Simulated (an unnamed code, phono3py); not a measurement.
# BAs (F-43m): thermal conductivity with phono3py, part 2 of 3

Aim: with force constants in hand, see how mesh, solver, isotopes and boundaries change the conductivity of BAs.

Experimental results on record:
- thermal conductivity 1160 W/m/K near room temperature (given in “Boron isotope effect on the thermal conductivity of boron arsenide single crystals”, 2019, arxiv:1910.02152)
- thermal conductivity 1000 W/m/K near room temperature (given in “Thermal expansion coefficient and lattice anharmonicity of cubic boron arsenide”, 2019, arxiv:1903.01668)

The unnamed code and phono3py 4.10.0; DFT LDA, scalar-relativistic, plane waves, PAW (the session's first sound run).

So far, κ at 300 K (W/m/K): step 3 (relaxation-time solution) 1068; step 5 (isotopes none) 1271.

## 6. Another q-mesh, third order supercell 4×4×4, supercell 4×4×4

Level of this step: DFT LDA, scalar-relativistic, plane waves, PAW; phono3py on the unnamed code's force constants (phono3py).

The q-mesh of the transport sums changes, with the same scattering terms.

Input file phono3py.yaml:

```yaml
phono3py:
  version: "4.10.0"
  frequency_unit_conversion_factor: 15.633302
  symmetry_tolerance: 1.00000e-05

physical_unit:
  atomic_mass: "AMU"
  length: "angstrom"

space_group:
  type: "F-43m"
  number: 216
  Hall_symbol: "F -4 2 3"

primitive_matrix:
- [  1.000000000000000,  0.000000000000000,  0.000000000000000 ]
- [  0.000000000000000,  1.000000000000000,  0.000000000000000 ]
- [  0.000000000000000,  0.000000000000000,  1.000000000000000 ]

supercell_matrix:
- [   4,   0,   0 ]
- [   0,   4,   0 ]
- [   0,   0,   4 ]

# [primitive_cell block left out]
unit_cell:
  lattice:
  - [     0.000000000000000,     2.366041982500000,     2.366041982500000 ] # a
  - [     2.366041982500000,     0.000000000000000,     2.366041982500000 ] # b
  - [     2.366041982500000,     2.366041982500000,     0.000000000000000 ] # c
  points:
  - symbol: B # 1
    coordinates: [  0.000000000000000,  0.000000000000000,  0.000000000000000 ]
    mass: 10.810000
    reduced_to: 1
  - symbol: As # 2
    coordinates: [  0.250000000000000,  0.250000000000000,  0.250000000000000 ]
    mass: 74.921595
    reduced_to: 2

# [supercell block left out]
phonon_supercell_matrix:
- [   4,   0,   0 ]
- [   0,   4,   0 ]
- [   0,   0,   4 ]

# [phonon_primitive_cell block left out]
# [phonon_supercell block left out]
nac:
  born_effective_charge:
  - # 1 (B)
    - [ -0.539462000504067,  0.000000000000000,  0.000000000000000 ]
    - [  0.000000000000000, -0.539462000504067,  0.000000000000000 ]
    - [  0.000000000000000,  0.000000000000000, -0.539462000504067 ]
  - # 2 (As)
    - [  0.539462000504067,  0.000000000000000,  0.000000000000000 ]
    - [  0.000000000000000,  0.539462000504067,  0.000000000000000 ]
    - [  0.000000000000000,  0.000000000000000,  0.539462000504067 ]
  dielectric_constant:
    - [  9.661073176460462,  0.000000000000000,  0.000000000000000 ]
    - [  0.000000000000000,  9.661073176460464,  0.000000000000000 ]
    - [  0.000000000000000,  0.000000000000000,  9.661073176460459 ]
  unit_conversion_factor: 14.399645
```

Command:

```sh
$ phono3py phono3py.yaml --mesh 5 5 5 --br --isotope --ts 100 300 600
```

Log:

```text
[banner, memory and clock lines left out]
Rust backend (phonors) using rayon (8 threads).
Running in phono3py.load mode.
Spglib version 2.8.0
----------------------------- General settings -----------------------------
Run mode: conductivity-RTA
HDF5 data compression filter: gzip
Crystal structure was read from "phono3py.yaml".
Supercell (dim): [4 4 4]
Phonon supercell (dim-fc2): [4 4 4]
Primitive matrix:
  [1. 0. 0.]
  [0. 1. 0.]
  [0. 0. 1.]
Spacegroup: F-43m (216)
Use -v option to watch primitive cell, unit cell, and supercell structures.
NAC parameters were read from "phono3py.yaml".
fc3 was read from "fc3.hdf5".
fc2 was read from "fc2.hdf5".
----------------------------- Force constants ------------------------------
Max drift of fc3: 0.00060000 (xyz) 0.00060000 (xyz) 0.00060000 (xyz)
Max drift of fc2: 0.00070000 (xx) 0.00070000 (xx)
--------------------------- Calculation settings ---------------------------
Non-analytical term correction (NAC): True
NAC unit conversion factor:  14.39964
BZ integration: Tetrahedron-method
Temperature:  100.0  300.0  600.0
Cutoff frequency: 0.01
Mesh sampling: [ 5 5 5 ]
Generating grid system ... [ 5 5 5 ]
fc3-r2q-transformation over three atoms: True
========================== Warning ==========================
 Phonon frequency of band index 1 at Gamma is calculated to be 0.041358.
 But this frequency is forced to be zero.
========================== Warning ==========================
 Phonon frequency of band index 2 at Gamma is calculated to be 0.041358.
 But this frequency is forced to be zero.
========================== Warning ==========================
 Phonon frequency of band index 3 at Gamma is calculated to be 0.041358.
 But this frequency is forced to be zero.
--------------------------- Phonon calculations ----------------------------
  PRB 50, 13035(R) (1994), PRB 55, 10355 (1997)
  G-cutoff distance: 1.39, Number of G-points: 307, Lambda: 0.45
Running harmonic phonon calculations...
-------------------- Lattice thermal conductivity (RTA) --------------------
Running heat capacity calculations...
Running velocity calculations...
Running isotope scattering calculations with tetrahedron method...
======================= Grid point 0 (1/10) =======================
q-point: ( 0.00  0.00  0.00)
Boundary mean free path (millimeter): 1000.000
Mass variance parameters: 1.35e-03 0.00e+00
Number of triplets: 10
Frequency     group velocity (x, y, z)     |gv|
   0.041   (   0.000    0.000    0.000)    0.000
   0.041   (   0.000    0.000   -0.000)    0.000
   0.041   (   0.000    0.000    0.000)    0.000
  20.995   (   0.000    0.000   -0.000)    0.000
  20.995   (   0.000    0.000    0.000)    0.000
  20.995   (  -0.000    0.000    0.000)    0.000
======================= Grid point 1 (2/10) =======================
q-point: ( 0.20  0.00  0.00)
Boundary mean free path (millimeter): 1000.000
Mass variance parameters: 1.35e-03 0.00e+00
Number of triplets: 19
Frequency     group velocity (x, y, z)     |gv|
   2.879   ( -17.132   17.132   17.132)   29.673
   2.879   ( -17.132   17.132   17.132)   29.673
   5.547   ( -38.280   38.280   38.280)   66.302
  20.631   (   4.262   -4.262   -4.262)    7.382
  20.631   (   4.262   -4.262   -4.262)    7.382
  21.222   (  -0.985    0.985    0.985)    1.706
[7 grid points left out]
======================= Grid point 40 (10/10) =======================
q-point: ( 0.60  0.40  0.20)
Boundary mean free path (millimeter): 1000.000
Mass variance parameters: 1.35e-03 0.00e+00
Number of triplets: 39
Frequency     group velocity (x, y, z)     |gv|
   6.274   (   0.000    1.316   18.098)   18.146
   7.084   (  -0.000   25.969    8.456)   27.311
   8.287   (   0.000  -13.712    7.075)   15.430
  19.032   (  -0.000   -4.813   -5.207)    7.091
  19.430   (   0.000    0.541   -8.457)    8.475
  21.499   (  -0.000   -4.237    3.064)    5.229
=================== End of collection of collisions ===================
----------- Thermal conductivity (W/m-k) with tetrahedron method -----------
#  T(K)        xx         yy         zz         yz         xz         xy
  100.0    2447.510   2447.510   2447.510     -0.000     -0.000      0.000
  300.0    2279.078   2279.078   2279.078     -0.000     -0.000      0.000
  600.0    1523.245   1523.245   1523.245     -0.000     -0.000      0.000

Thermal conductivity related properties were written into
"kappa-m555.hdf5".
Summary of calculation was written in "phono3py.yaml".
```

Wall time 0.87 s (8 threads of Arm Neoverse V2, shared host); peak memory 0.09 GiB; 1.2 s of CPU time.

Numbers from this step:

```
κ at 300 K            : 2279 W/m/K
κ xx, yy, zz at 300 K : 2279, 2279, 2279 W/m/K
```

W/m/K. Kappa, by row:

| T (K) | xx | yy | zz | yz | xz | xy |
| --- | --- | --- | --- | --- | --- | --- |
| 100 | 2448 | 2448 | 2448 | 0 | 0 | 0 |
| 300 | 2279 | 2279 | 2279 | 0 | 0 | 0 |
| 600 | 1523 | 1523 | 1523 | 0 | 0 | 0 |

This mesh is too coarse for the transport sums: κ at 300 K comes out at 2279 against 1068 W/(m K) in the base run.

## 7. Another q-mesh, third order supercell 4×4×4, supercell 4×4×4 (run 2)

The q-mesh of the transport sums changes, with the same scattering terms.

phono3py.yaml is that of step 6.

Command:

```sh
$ phono3py phono3py.yaml --mesh 7 7 7 --br --isotope --ts 100 300 600
```

Log:

```text
[banner, memory and clock lines left out]
Rust backend (phonors) using rayon (8 threads).
Running in phono3py.load mode.
Spglib version 2.8.0
----------------------------- General settings -----------------------------
Run mode: conductivity-RTA
HDF5 data compression filter: gzip
Crystal structure was read from "phono3py.yaml".
Supercell (dim): [4 4 4]
Phonon supercell (dim-fc2): [4 4 4]
Primitive matrix:
  [1. 0. 0.]
  [0. 1. 0.]
  [0. 0. 1.]
Spacegroup: F-43m (216)
Use -v option to watch primitive cell, unit cell, and supercell structures.
[...]
19.328   (  -5.107    1.072    0.000)    5.218
  21.539   (  -0.248   -5.418    0.000)    5.423
=================== End of collection of collisions ===================
----------- Thermal conductivity (W/m-k) with tetrahedron method -----------
#  T(K)        xx         yy         zz         yz         xz         xy
  100.0    2098.412   2098.412   2098.412     -0.000      0.000      0.000
  300.0    1254.589   1254.589   1254.589     -0.000      0.000      0.000
  600.0     715.052    715.052    715.052     -0.000      0.000      0.000

Thermal conductivity related properties were written into
"kappa-m777.hdf5".
Summary of calculation was written in "phono3py.yaml".
```

Elapsed: 1.1 s, on 8 threads; peak memory 0.09 GiB.

This mesh is too coarse for the transport sums: κ at 300 K comes out at 1255 against 1068 W/(m K) in the base run.

## 8. Another q-mesh, third order supercell 4×4×4, supercell 4×4×4 (run 3)

The q-mesh of the transport sums changes, with the same scattering terms.

phono3py.yaml is that of step 7.

Command:

```sh
$ phono3py phono3py.yaml --mesh 11 11 11 --br --isotope --ts 100 300 600
```

Log:

```text
[banner, memory and clock lines left out]
Rust backend (phonors) using rayon (8 threads).
Running in phono3py.load mode.
Spglib version 2.8.0
----------------------------- General settings -----------------------------
Run mode: conductivity-RTA
HDF5 data compression filter: gzip
Crystal structure was read from "phono3py.yaml".
Supercell (dim): [4 4 4]
Phonon supercell (dim-fc2): [4 4 4]
Primitive matrix:
  [1. 0. 0.]
  [0. 1. 0.]
  [0. 0. 1.]
Spacegroup: F-43m (216)
Use -v option to watch primitive cell, unit cell, and supercell structures.
[...]
19.279   (  -4.331    0.341    0.000)    4.345
  21.511   (  -0.188   -3.656    0.000)    3.661
=================== End of collection of collisions ===================
----------- Thermal conductivity (W/m-k) with tetrahedron method -----------
#  T(K)        xx         yy         zz         yz         xz         xy
  100.0    2113.704   2113.704   2113.704     -0.000      0.000      0.000
  300.0    1127.488   1127.488   1127.488     -0.000      0.000      0.000
  600.0     624.312    624.312    624.312     -0.000      0.000      0.000

Thermal conductivity related properties were written into
"kappa-m111111.hdf5".
Summary of calculation was written in "phono3py.yaml".
```

Elapsed: 4.8 s, on 8 threads; peak memory 0.09 GiB.

W/m/K. Kappa, by row:

| T (K) | xx | yy | zz | yz | xz | xy |
| --- | --- | --- | --- | --- | --- | --- |
| 100 | 2114 | 2114 | 2114 | 0 | 0 | 0 |
| 300 | 1127 | 1127 | 1127 | 0 | 0 | 0 |
| 600 | 624.3 | 624.3 | 624.3 | 0 | 0 | 0 |

κ at 300 K goes from 1068 in the base run to 1127 W/(m K).

## 9. Another q-mesh, third order supercell 4×4×4, supercell 4×4×4 (run 4)

The q-mesh of the transport sums changes, with the same scattering terms.

phono3py.yaml is that of step 8.

Command:

```sh
$ phono3py phono3py.yaml --mesh 15 15 15 --br --isotope --ts 100 300 600
```

Log:

```text
[banner, memory and clock lines left out]
Rust backend (phonors) using rayon (8 threads).
Running in phono3py.load mode.
Spglib version 2.8.0
----------------------------- General settings -----------------------------
Run mode: conductivity-RTA
HDF5 data compression filter: gzip
Crystal structure was read from "phono3py.yaml".
Supercell (dim): [4 4 4]
Phonon supercell (dim-fc2): [4 4 4]
Primitive matrix:
  [1. 0. 0.]
  [0. 1. 0.]
  [0. 0. 1.]
Spacegroup: F-43m (216)
Use -v option to watch primitive cell, unit cell, and supercell structures.
[...]
19.259   (  -3.510    0.153    0.000)    3.514
  21.502   (  -0.097   -2.679    0.000)    2.681
=================== End of collection of collisions ===================
----------- Thermal conductivity (W/m-k) with tetrahedron method -----------
#  T(K)        xx         yy         zz         yz         xz         xy
  100.0    2136.258   2136.258   2136.258     -0.000      0.000      0.000
  300.0    1082.188   1082.188   1082.188     -0.000      0.000      0.000
  600.0     593.717    593.717    593.717     -0.000      0.000      0.000

Thermal conductivity related properties were written into
"kappa-m151515.hdf5".
Summary of calculation was written in "phono3py.yaml".
```

Run time: 25 s. Hardware: 8 threads; peak memory 0.09 GiB.

W/m/K. Kappa, by row:

| T (K) | xx | yy | zz | yz | xz | xy |
| --- | --- | --- | --- | --- | --- | --- |
| 100 | 2136 | 2136 | 2136 | 0 | 0 | 0 |
| 300 | 1082 | 1082 | 1082 | 0 | 0 | 0 |
| 600 | 593.7 | 593.7 | 593.7 | 0 | 0 | 0 |

κ at 300 K goes from 1068 in the base run to 1082 W/(m K).

## 10. Another q-mesh, third order supercell 4×4×4, supercell 4×4×4 (run 5)

The q-mesh of the transport sums changes, with the same scattering terms.

phono3py.yaml is that of step 9.

Command:

```sh
$ phono3py phono3py.yaml --mesh 21 21 21 --br --isotope --ts 100 300 600
```

Log:

```text
[banner, memory and clock lines left out]
Rust backend (phonors) using rayon (8 threads).
Running in phono3py.load mode.
Spglib version 2.8.0
----------------------------- General settings -----------------------------
Run mode: conductivity-RTA
HDF5 data compression filter: gzip
Crystal structure was read from "phono3py.yaml".
Supercell (dim): [4 4 4]
Phonon supercell (dim-fc2): [4 4 4]
Primitive matrix:
  [1. 0. 0.]
  [0. 1. 0.]
  [0. 0. 1.]
Spacegroup: F-43m (216)
Use -v option to watch primitive cell, unit cell, and supercell structures.
[...]
19.247   (   0.000    0.081   -2.671)    2.672
  21.496   (  -0.000   -1.593    0.270)    1.616
=================== End of collection of collisions ===================
----------- Thermal conductivity (W/m-k) with tetrahedron method -----------
#  T(K)        xx         yy         zz         yz         xz         xy
  100.0    2180.183   2180.183   2180.183     -0.000      0.000      0.000
  300.0    1070.934   1070.934   1070.934     -0.000      0.000      0.000
  600.0     584.093    584.093    584.093     -0.000      0.000      0.000

Thermal conductivity related properties were written into
"kappa-m212121.hdf5".
Summary of calculation was written in "phono3py.yaml".
```

Wall time 2.9 min (8 threads); peak memory 0.1 GiB; 22 min of CPU time.

W/m/K. Kappa, by row:

| T (K) | xx | yy | zz | yz | xz | xy |
| --- | --- | --- | --- | --- | --- | --- |
| 100 | 2180 | 2180 | 2180 | 0 | 0 | 0 |
| 300 | 1071 | 1071 | 1071 | 0 | 0 | 0 |
| 600 | 584.1 | 584.1 | 584.1 | 0 | 0 | 0 |

κ at 300 K goes from 1068 in the base run to 1071 W/(m K).

## 11. Mesh convergence

This step: DFT LDA, scalar-relativistic, plane waves, PAW (phono3py 4.10.0).

Series, by row:

| mesh points along each axis | kappa at 100 K (W/m/K) | kappa at 300 K (W/m/K) | kappa at 600 K (W/m/K) | seconds |
| --- | --- | --- | --- | --- |
| 5 | 2448 | 2279 | 1523 | 0.87 |
| 7 | 2098 | 1255 | 715.1 | 1.12 |
| 11 | 2114 | 1127 | 624.3 | 4.82 |
| 15 | 2136 | 1082 | 593.7 | 24.74 |
| 21 | 2180 | 1071 | 584.1 | 171.1 |

## 12. Boundary scattering, third order supercell 4×4×4, supercell 4×4×4

A boundary term v/L is added to each rate, a simple model of grains or a thin sample.

This step: DFT LDA, scalar-relativistic, plane waves, PAW; phono3py on the unnamed code's force constants (phono3py 4.10.0).

phono3py.yaml is that of step 10.

Command:

```sh
$ phono3py phono3py.yaml --mesh 23 23 23 --br --isotope --boundary-mfp 0.1 --ts 100 150 200 300 400 500 600 800
```

Log:

```text
[banner, memory and clock lines left out]
Rust backend (phonors) using rayon (8 threads).
Running in phono3py.load mode.
Spglib version 2.8.0
----------------------------- General settings -----------------------------
Run mode: conductivity-RTA
HDF5 data compression filter: gzip
Crystal structure was read from "phono3py.yaml".
Supercell (dim): [4 4 4]
Phonon supercell (dim-fc2): [4 4 4]
Primitive matrix:
  [1. 0. 0.]
  [0. 1. 0.]
  [0. 0. 1.]
Spacegroup: F-43m (216)
Use -v option to watch primitive cell, unit cell, and supercell structures.
NAC parameters were read from "phono3py.yaml".
fc3 was read from "fc3.hdf5".
fc2 was read from "fc2.hdf5".
----------------------------- Force constants ------------------------------
Max drift of fc3: 0.00060000 (xyz) 0.00060000 (xyz) 0.00060000 (xyz)
Max drift of fc2: 0.00070000 (xx) 0.00070000 (xx)
--------------------------- Calculation settings ---------------------------
Non-analytical term correction (NAC): True
NAC unit conversion factor:  14.39964
BZ integration: Tetrahedron-method
Temperature:  100.0  150.0  200.0  300.0  400.0 ... 800.0
Cutoff frequency: 0.01
Mesh sampling: [ 23 23 23 ]
Generating grid system ... [ 23 23 23 ]
fc3-r2q-transformation over three atoms: True
========================== Warning ==========================
 Phonon frequency of band index 1 at Gamma is calculated to be 0.041358.
 But this frequency is forced to be zero.
========================== Warning ==========================
 Phonon frequency of band index 2 at Gamma is calculated to be 0.041358.
 But this frequency is forced to be zero.
========================== Warning ==========================
 Phonon frequency of band index 3 at Gamma is calculated to be 0.041358.
 But this frequency is forced to be zero.
--------------------------- Phonon calculations ----------------------------
  PRB 50, 13035(R) (1994), PRB 55, 10355 (1997)
  G-cutoff distance: 1.39, Number of G-points: 307, Lambda: 0.45
Running harmonic phonon calculations...
-------------------- Lattice thermal conductivity (RTA) --------------------
Running heat capacity calculations...
Running velocity calculations...
Running isotope scattering calculations with tetrahedron method...
======================= Grid point 0 (1/364) =======================
q-point: ( 0.00  0.00  0.00)
Boundary mean free path (micrometer): 0.10000
Mass variance parameters: 1.35e-03 0.00e+00
Number of triplets: 364
Frequency     group velocity (x, y, z)     |gv|
   0.041   (   0.000    0.000    0.000)    0.000
   0.041   (   0.000    0.000   -0.000)    0.000
   0.041   (   0.000    0.000    0.000)    0.000
  20.995   (   0.000    0.000   -0.000)    0.000
  20.995   (   0.000    0.000    0.000)    0.000
  20.995   (  -0.000    0.000    0.000)    0.000
======================= Grid point 1 (2/364) =======================
q-point: ( 0.04  0.00  0.00)
Boundary mean free path (micrometer): 0.10000
Mass variance parameters: 1.35e-03 0.00e+00
Number of triplets: 1156
Frequency     group velocity (x, y, z)     |gv|
   0.703   ( -25.143   25.143   25.143)   43.549
   0.703   ( -25.143   25.143   25.143)   43.549
   1.274   ( -45.951   45.951   45.951)   79.590
  20.973   (   1.557   -1.557   -1.557)    2.696
  20.973   (   1.557   -1.557   -1.557)    2.696
  21.129   (  -0.520    0.520    0.520)    0.900
[361 grid points left out]
======================= Grid point 2943 (364/364) =======================
q-point: (-0.26  0.48  0.22)
Boundary mean free path (micrometer): 0.10000
Mass variance parameters: 1.35e-03 0.00e+00
Number of triplets: 3180
Frequency     group velocity (x, y, z)     |gv|
   6.712   (   7.652    2.983   -0.000)    8.213
   7.701   (  -2.547   16.851   -0.000)   17.042
   8.047   (   1.393  -17.658    0.000)   17.713
  18.905   (   0.501   -0.284   -0.000)    0.576
  19.245   (  -2.450    0.059    0.000)    2.451
  21.497   (  -0.020   -1.721    0.000)    1.721
=================== End of collection of collisions ===================
----------- Thermal conductivity (W/m-k) with tetrahedron method -----------
#  T(K)        xx         yy         zz         yz         xz         xy
  100.0      70.372     70.372     70.372     -0.000      0.000      0.000
  150.0      93.968     93.968     93.968     -0.000      0.000      0.000
  200.0     103.490    103.490    103.490     -0.000      0.000      0.000
  300.0     107.947    107.947    107.947     -0.000      0.000      0.000
  400.0     106.572    106.572    106.572     -0.000      0.000      0.000
  500.0     103.756    103.756    103.756     -0.000      0.000      0.000
  600.0     100.618    100.618    100.618     -0.000      0.000      0.000
  800.0      94.516     94.516     94.516     -0.000      0.000      0.000

Thermal conductivity related properties were written into
"kappa-m232323.hdf5".
Summary of calculation was written in "phono3py.yaml".
```

Elapsed: 4.9 min, on 8 threads; peak memory 0.11 GiB; 39 min of CPU time.

Numbers from this step:

```
κ at 300 K            : 107.9 W/m/K
κ xx, yy, zz at 300 K : 107.9, 107.9, 107.9 W/m/K
```

W/m/K. Kappa, by row:

| T (K) | xx | yy | zz | yz | xz | xy |
| --- | --- | --- | --- | --- | --- | --- |
| 100 | 70.37 | 70.37 | 70.37 | 0 | 0 | 0 |
| 150 | 93.97 | 93.97 | 93.97 | 0 | 0 | 0 |
| 200 | 103.5 | 103.5 | 103.5 | 0 | 0 | 0 |
| 300 | 107.9 | 107.9 | 107.9 | 0 | 0 | 0 |
| 400 | 106.6 | 106.6 | 106.6 | 0 | 0 | 0 |
| 500 | 103.8 | 103.8 | 103.8 | 0 | 0 | 0 |
| 600 | 100.6 | 100.6 | 100.6 | 0 | 0 | 0 |
| 800 | 94.52 | 94.52 | 94.52 | 0 | 0 | 0 |

κ at 300 K goes from 1068 in the base run to 108 W/(m K).

(Continued in part 3 of 3.)

[Logs are printed without paths, hosts, clocks, repeated set-up lines and the standing remarks that a program may print on its own settings, such as how far it seeks lower states.]

[Hosts, paths, dates, database ids (printed as entryN), source tags and the programs' standing remarks are cut or masked in the printed files.]

[A step with changed settings may run another functional than the one named; its input shows which.]

[Pressures of single members of a volume series are the stress at the run's cutoff; with an incomplete basis they can lie off −dE/dV of the same runs, and they are not shown converged.]
